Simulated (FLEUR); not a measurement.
**Magnetic state of EuS from several starts**

Does EuS prefer parallel or opposed moments?

Method: PBEsol with U = 6.7 eV, J = 0.7 eV on Eu f; all-electron FLAPW, Dirac cores, scalar-relativistic bands, in FLEUR MaX-R8.1.

This is a report of a sequence of runs, with most program output left out.

The database entry behind the starting cell differs from later determinations by our own check (0.1 to 0.3 % short, probably kX units), so it need not match the best structure at ambient conditions.

## Step 1: Starting point

It takes space group Fm-3m (No. 225, cubic). The conventional cell has a = 5.957 Å, b = 5.957 Å, c = 5.957 Å, α = 90.00°, β = 90.00°, γ = 90.00°. Nearest to Eu lie 6 S at 2.98 Å. Nearest to S lie 6 Eu at 2.98 Å. Farther neighbours and most contacts between anions are not listed.

As a file:

```cif
data_structure
_symmetry_space_group_name_H-M 'Fm-3m'
_symmetry_Int_Tables_number 225
_cell_length_a 5.9570
_cell_length_b 5.9570
_cell_length_c 5.9570
_cell_angle_alpha 90.000
_cell_angle_beta 90.000
_cell_angle_gamma 90.000
_cell_volume 211.39
loop_
_atom_site_label
_atom_site_type_symbol
_atom_site_symmetry_multiplicity
_atom_site_Wyckoff_symbol
_atom_site_fract_x
_atom_site_fract_y
_atom_site_fract_z
_atom_site_occupancy
Eu1 Eu 4 a 0.00000 0.00000 0.00000 1
S1 S 4 b 0.50000 0.00000 0.00000 1
```

## Step 2: Order 1, typed as ferro +

The parallel start is the test of whether parallel moments hold. A Hubbard U acts on the open shell, since semilocal functionals spread its electrons too much.

The file n_mmp_mat seeds the f occupations with whole cubic orbitals by Hund's first rule, so that the U acts from the first pass. inpgen writes inp.xml from crystal.txt; cutoffs, mixing, functional, smearing and local orbitals are then set in the file. The k list default-1 (kpts.xml, not shown) is a Γ-centred 6×6×6 mesh; where the ranks do not divide the number of points, some are split in two of half the weight.

Input file inp.xml:

```
<?xml version="1.0" encoding="UTF-8" standalone="no"?>
<fleurInput fleurInputVersion="0.39">
   <comment>
      EuS
   </comment>
   <calculationSetup>
      <cutoffs Kmax="3.6" Gmax="10.8" GmaxXC="10.8" numbands="0"/>
      <scfLoop itmax="130" minDistance="0.0001" maxIterBroyd="15" imix="Anderson" alpha="0.05" precondParam="0.0" spinf="2.0" sdNocoIR="T"/>
      <coreElectrons ctail="T" frcor="F" kcrel="0" coretail_lmax="0"/>
      <xcFunctional name="PBEs" relativisticCorrections="F"/>
      <magnetism jspins="2"/>
      <soc l_soc="F" theta="0.0" phi="0.0" spav="F"/>
      <expertModes spex="0" secvar="F"/>
      <geometryOptimization l_f="F" forcealpha="1.0" forcemix="BFGS" epsdisp="0.00001" epsforce="0.00001"/>
      <ldaU l_linMix="F" mixParam="0.05" spinf="1.0"/>
   </calculationSetup>
   <cell>
      <bzIntegration valenceElectrons="23.0" mode="hist" fermiSmearingEnergy="0.00110248">
         <kPointListSelection listName="default-1"/>
         <xi:include xmlns:xi="http://www.w3.org/2001/XInclude" href="kpts.xml"> </xi:include>
      </bzIntegration>
      <xi:include xmlns:xi="http://www.w3.org/2001/XInclude" href="sym.xml"> </xi:include>
      <bulkLattice scale="1.0">
         <bravaisMatrix>
            <row-1>    0.0000000000000000     5.6285492621210995     5.6285492621210995</row-1>
            <row-2>    5.6285492621210995     0.0000000000000000     5.6285492621210995</row-2>
            <row-3>    5.6285492621210995     5.6285492621210995     0.0000000000000000</row-3>
         </bravaisMatrix>
      </bulkLattice>
   </cell>
   <atomSpecies>
      <species name="Europium (7.000" element="Eu" atomicNumber="63">
         <mtSphere radius="2.8" gridPoints="925" logIncrement="0.014"/>
         <atomicCutoffs lmax="10" lnonsphr="8"/>
         <electronConfig flipSpins="F">
            <coreConfig>(1s1/2) (2s1/2) (2p1/2) (2p3/2) (3s1/2) (3p1/2) (3p3/2) (4s1/2) (3d3/2) (3d5/2) (4p1/2) (4p3/2) (4d3/2) (4d5/2)</coreConfig>
            <valenceConfig>(5s1/2) (5p1/2) (5p3/2) (6s1/2) (4f5/2) (4f7/2)</valenceConfig>
            <stateOccupation state="(4f5/2)" spinUp="3.0" spinDown="0.0"/>
            <stateOccupation state="(4f7/2)" spinUp="4.0" spinDown="0.0"/>
         </electronConfig>
         <energyParameters s="6" p="6" d="5" f="4"/>
         <ldaU l="3" U="6.7" J="0.7" l_amf="F"/>
         <lo type="SCLO" l="0" n="5" eDeriv="0"/>
         <lo type="SCLO" l="1" n="5" eDeriv="0"/>
      </species>
      <species name="Sulfur (S)" element="S" atomicNumber="16">
         <mtSphere radius="2.17" gridPoints="717" logIncrement="0.016"/>
         <atomicCutoffs lmax="8" lnonsphr="6"/>
         <electronConfig flipSpins="F">
            <coreConfig>(1s1/2) (2s1/2) (2p1/2) (2p3/2)</coreConfig>
            <valenceConfig>(3s1/2) (3p1/2) (3p3/2)</valenceConfig>
            <stateOccupation state="(3p1/2)" spinUp="0.666667" spinDown="0.666667"/>
            <stateOccupation state="(3p3/2)" spinUp="1.333333" spinDown="1.333333"/>
         </electronConfig>
         <energyParameters s="3" p="3" d="3" f="4"/>
      </species>
   </atomSpecies>
   <atomGroups>
      <atomGroup species="Europium (7.000">
         <relPos label="                   1">.0000000000 .0000000000 .0000000000</relPos>
         <force calculate="T" relaxXYZ="TTT"/>
      </atomGroup>
      <atomGroup species="Sulfur (S)">
         <relPos label="                   2">1.000/2.000 1.000/2.000 1.000/2.000</relPos>
         <force calculate="T" relaxXYZ="TTT"/>
      </atomGroup>
   </atomGroups>
   <output dos="F" band="F" slice="F">
      <bandDOS minEnergy="-.5*Htr" maxEnergy="0.5*Htr" sigma="0.015" storeEVData="T"/>
      <plotting iplot="0" polar="F">
         <plot TwoD="T" vec1="  1.0  0.0  0.0" vec2="  0.0  1.0  0.0" vec3="  0.0  0.0  1.0" zero="  0.0  0.0  0.0" file="plot"/>
      </plotting>
      <moessbauerParams electricFieldGradient="F" isomerShift="F" coreHyperfine="F" valenceHyperfine="F"/>
   </output>
</fleurInput>
```

Input file crystal.txt:

```
EuS
&input film=F cartesian=F /
0.00000000000  2.97850000000  2.97850000000
2.97850000000  0.00000000000  2.97850000000
2.97850000000  2.97850000000  0.00000000000
1.8897261246
1.0 1.0 1.0

2
63 0.00000000000  0.00000000000  0.00000000000 : 7.000
16 0.50000000000  0.50000000000  0.50000000000

&kpt div1=6 div2=6 div3=6 gamma=T /
```

Command:

```sh
$ OMP_NUM_THREADS=1 inpgen -f crystal.txt > inpgen.log  # inp.xml is then edited as shown
$ OMP_NUM_THREADS=1 mpirun -n 4 fleur_MPI > fleur.log
```

Run time: 10 s. Hardware: 4 MPI ranks of Intel Xeon 6975P-C (Granite Rapids), shared host; peak memory 0.28 GiB; 40 s of CPU time.

Numbers from this step:

```yaml
free_energy: -306058.4562 eV
program_s_band_gap_on_this_mesh_in_a_metal_only_a_level_spacing: 0.5725 eV
magnetization: 7 μB
final_state: ferromagnetic, with opposed induced moments
largest_moment: 6.939 μB
```

After 15 cycles the largest moment stands at 6.94 μB.

## Step 3: Start 2: antiferro q=(0,1/2,1/2) +-

Another pattern of signs weighs the neighbour shells otherwise.

The cell is doubled to 4 atoms to hold this order. The mesh is halved along the doubled vector, so that both cells sample the same points. The k list default-1 (kpts.xml, not shown) is a Γ-centred 6×3×6 mesh.

Changes to inp.xml since step 2:

```diff
@@ -17,3 +17,3 @@
    <cell>
-      <bzIntegration valenceElectrons="23.0" mode="hist" fermiSmearingEnergy="0.00110248">
+      <bzIntegration valenceElectrons="46.0" mode="hist" fermiSmearingEnergy="0.00110248">
          <kPointListSelection listName="default-1"/>
@@ -25,4 +25,4 @@
             <row-1>    0.0000000000000000     5.6285492621210995     5.6285492621210995</row-1>
-            <row-2>    5.6285492621210995     0.0000000000000000     5.6285492621210995</row-2>
-            <row-3>    5.6285492621210995     5.6285492621210995     0.0000000000000000</row-3>
+            <row-2>   11.2570985242421990     0.0000000000000000    11.2570985242421990</row-2>
+            <row-3>   11.2570985242421990     5.6285492621210995     5.6285492621210995</row-3>
          </bravaisMatrix>
@@ -39,2 +39,16 @@
             <stateOccupation state="(4f7/2)" spinUp="4.0" spinDown="0.0"/>
+         </electronConfig>
+         <energyParameters s="6" p="6" d="5" f="4"/>
+         <ldaU l="3" U="6.7" J="0.7" l_amf="F"/>
+         <lo type="SCLO" l="0" n="5" eDeriv="0"/>
+         <lo type="SCLO" l="1" n="5" eDeriv="0"/>
+      </species>
+      <species name="Europium (-7.000" element="Eu" atomicNumber="63">
+         <mtSphere radius="2.8" gridPoints="925" logIncrement="0.014"/>
+         <atomicCutoffs lmax="10" lnonsphr="8"/>
+         <electronConfig flipSpins="F">
+            <coreConfig>(1s1/2) (2s1/2) (2p1/2) (2p3/2) (3s1/2) (3p1/2) (3p3/2) (4s1/2) (3d3/2) (3d5/2) (4p1/2) (4p3/2) (4d3/2) (4d5/2)</coreConfig>
+            <valenceConfig>(5s1/2) (5p1/2) (5p3/2) (6s1/2) (4f5/2) (4f7/2)</valenceConfig>
+            <stateOccupation state="(4f5/2)" spinUp="0.0" spinDown="3.0"/>
+            <stateOccupation state="(4f7/2)" spinUp="0.0" spinDown="4.0"/>
          </electronConfig>
@@ -62,4 +76,12 @@
       </atomGroup>
+      <atomGroup species="Europium (-7.000">
+         <relPos label="                   2">.0000000000 1.000/2.000 .0000000000</relPos>
+         <force calculate="T" relaxXYZ="TTT"/>
+      </atomGroup>
       <atomGroup species="Sulfur (S)">
-         <relPos label="                   2">1.000/2.000 1.000/2.000 1.000/2.000</relPos>
+         <relPos label="                   3">1.000/2.000 .0000000000 1.000/2.000</relPos>
+         <force calculate="T" relaxXYZ="TTT"/>
+      </atomGroup>
+      <atomGroup species="Sulfur (S)">
+         <relPos label="                   4">1.000/2.000 1.000/2.000 1.000/2.000</relPos>
          <force calculate="T" relaxXYZ="TTT"/>
```

Input file crystal.txt:

```
EuS
&input film=F cartesian=F /
0.00000000000  2.97850000000  2.97850000000
5.95700000000  0.00000000000  5.95700000000
5.95700000000  2.97850000000  2.97850000000
1.8897261246
1.0 1.0 1.0

4
63 0.00000000000  0.00000000000  0.00000000000 : 7.000
63 0.00000000000  0.50000000000  0.00000000000 : -7.000
16 0.50000000000  0.00000000000  0.50000000000
16 0.50000000000  0.50000000000  0.50000000000

&kpt div1=6 div2=3 div3=6 gamma=T /
```

Wall time 45 s (4 MPI ranks); peak memory 0.49 GiB; 3 min of CPU time.

Spin moment in the muffin-tin sphere by atom:

| atom | spin moment in the muffin-tin sphere (μB) |
| --- | --- |
| Eu1 | 6.93 |
| Eu2 | -6.93 |
| S3 | 0.02 |
| S4 | -0.02 |

Read from the output:

- free energy: -612116.9000 eV
- program's band gap on this mesh (in a metal only a level spacing): 0.9588 eV
- magnetization: 0 μB
- final state: antiferromagnetic

It lies 6.25 meV a seeded atom over the first start, and its largest moment is 6.93 μB against 6.94 μB.

## Step 4: Start 3: antiferro q=(0,0,1/2) +-

Reversing part of the moments tests the sign of the couplings between them.

This order needs a doubled cell of 4 atoms. The mesh is halved along the doubled vector, so that both cells sample the same points. The k list default-1 (kpts.xml, not shown) is a Γ-centred 6×6×3 mesh.

Changes to inp.xml since step 3:

```diff
@@ -25,4 +25,4 @@
             <row-1>    0.0000000000000000     5.6285492621210995     5.6285492621210995</row-1>
-            <row-2>   11.2570985242421990     0.0000000000000000    11.2570985242421990</row-2>
-            <row-3>   11.2570985242421990     5.6285492621210995     5.6285492621210995</row-3>
+            <row-2>    5.6285492621210995     0.0000000000000000     5.6285492621210995</row-2>
+            <row-3>   11.2570985242421990    11.2570985242421990     0.0000000000000000</row-3>
          </bravaisMatrix>
@@ -77,3 +77,3 @@
       <atomGroup species="Europium (-7.000">
-         <relPos label="                   2">.0000000000 1.000/2.000 .0000000000</relPos>
+         <relPos label="                   2">.0000000000 .0000000000 1.000/2.000</relPos>
          <force calculate="T" relaxXYZ="TTT"/>
@@ -81,7 +81,4 @@
       <atomGroup species="Sulfur (S)">
-         <relPos label="                   3">1.000/2.000 .0000000000 1.000/2.000</relPos>
-         <force calculate="T" relaxXYZ="TTT"/>
-      </atomGroup>
-      <atomGroup species="Sulfur (S)">
-         <relPos label="                   4">1.000/2.000 1.000/2.000 1.000/2.000</relPos>
+         <relPos label="                   3">1.000/2.000 1.000/2.000 1.000/4.000</relPos>
+         <relPos label="                   4">1.000/2.000 1.000/2.000 -1.000/4.000</relPos>
          <force calculate="T" relaxXYZ="TTT"/>
```

Input file crystal.txt:

```
EuS
&input film=F cartesian=F /
0.00000000000  2.97850000000  2.97850000000
2.97850000000  0.00000000000  2.97850000000
5.95700000000  5.95700000000  0.00000000000
1.8897261246
1.0 1.0 1.0

4
63 0.00000000000  0.00000000000  0.00000000000 : 7.000
63 0.00000000000  0.00000000000  0.50000000000 : -7.000
16 0.50000000000  0.50000000000  0.25000000000
16 0.50000000000  0.50000000000  0.75000000000

&kpt div1=6 div2=6 div3=3 gamma=T /
```

It took 38 s on 4 MPI ranks; peak memory 0.47 GiB.

Spin moment in the muffin-tin sphere by atom:

```csv
atom,spin moment in the muffin-tin sphere (μB)
Eu1,6.94
Eu2,-6.94
S3,0.00
S4,0.00
```

Numbers from this step:

* free energy: -612116.9074 eV
* program's band gap on this mesh (in a metal only a level spacing): 1.056 eV
* magnetization: 0 μB
* final state: antiferromagnetic

It lies 2.52 meV a seeded atom over the first start, and its largest moment is 6.94 μB against 6.94 μB.

## Step 5: Energies of the orders

Free energies are divided by the number of seeded atoms, so that cells of unlike size compare. Wavevectors q in the names are fractions of the primitive cell's reciprocal vectors.

Orders:

```
                     start                                  final state  typed order kept  energy over the lowest (meV a seeded atom)  largest sphere moment (μB)  net moment (μB a primitive cell)  mesh matched  CPU time (s)
                   ferro +  ferromagnetic, with opposed induced moments               yes                                           0                       6.939                                 7           yes         40.03
antiferro q=(0,1/2,1/2) +-                            antiferromagnetic               yes                                       6.248                       6.934                                 0           yes         178.4
  antiferro q=(0,0,1/2) +-                            antiferromagnetic               yes                                       2.519                       6.944                                 0           yes         151.9
```

## Step 6: Spin–orbit coupling, moments along [001]

Spin–orbit coupling ties the spins to the lattice and lets orbital moments form.

A new self-consistent run of the start ferro +, with the moments along z. Here n_mmp_mat seeds f states of whole m by Hund's three rules. The k list default-1 (kpts.xml, not shown) is a Γ-centred 6×6×6 mesh.

Changes to inp.xml since step 2:

```diff
@@ -6,3 +6,3 @@
    <calculationSetup>
-      <cutoffs Kmax="3.6" Gmax="10.8" GmaxXC="10.8" numbands="0"/>
+      <cutoffs Kmax="3.6" Gmax="10.8" GmaxXC="10.8" numbands="63"/>
       <scfLoop itmax="130" minDistance="0.0001" maxIterBroyd="15" imix="Anderson" alpha="0.05" precondParam="0.0" spinf="2.0" sdNocoIR="T"/>
@@ -11,3 +11,3 @@
       <magnetism jspins="2"/>
-      <soc l_soc="F" theta="0.0" phi="0.0" spav="F"/>
+      <soc l_soc="T" theta="0.0" phi="0.0" spav="F"/>
       <expertModes spex="0" secvar="F"/>
```

Changes to crystal.txt since step 2:

```diff
@@ -12,2 +12,3 @@
 
+&soc 0.0000000 0.0000000 /
 &kpt div1=6 div2=6 div3=6 gamma=T /
```

The job ended after 23 s (4 MPI ranks; peak memory 0.36 GiB; 90 s of CPU time).

Read from the output:

* free energy: -306058.7446 eV
* program's band gap on this mesh (in a metal only a level spacing): 0.4679 eV
* magnetization: 6.993 μB
* final state: ferromagnetic, with opposed induced moments
* largest moment: 6.933 μB
* orbital moment along the spin: -0.0129 μB

Orbital moment in the sphere, along the spin axis by atom:

| atom | orbital moment in the sphere, along the spin axis (μB) |
| --- | --- |
| Eu1 | -0.0129 |
| S2 | -0.0003 |

## Step 7: Results

| Item | Value |
| --- | --- |
| lowest state found | ferromagnetic (typed ferro +) |
| largest site spin moment | 6.94 μB |
| next finished state | antiferromagnetic, 2.52 meV a seeded atom higher |
| orbital moment on the atom of largest spin, along its spin (spin–orbit run) | -0.0129 μB |
| spin plus orbital moment | Eu 6.92 μB |

**Reading.** The lowest state found is ferromagnetic, reached from the start ferro +, with moments up to 6.94 μB. The two lowest states lie so close that the mesh, the functional or spin–orbit coupling could swap them. The shell is near half filling, where Hund's rules give no orbital moment. This is the lowest of 3 finished starts, no proof of the ground state. The f shell is half filled, so the spin-only picture is fair.

[Logs and program files are shortened in this print: banners, set-up blocks, solver, clock and traceback lines can be left out without a mark of their own.]

[Logs are printed without paths, hosts, clocks, repeated set-up lines and the standing remarks that a program may print on its own settings, such as how far it seeks lower states.]

[Hosts, paths, dates, database ids (printed as entryN), source tags and the programs' standing remarks are cut or masked in the printed files.]

[Where a cell is said to come from a database of computed structures, the database is the Materials Project.]
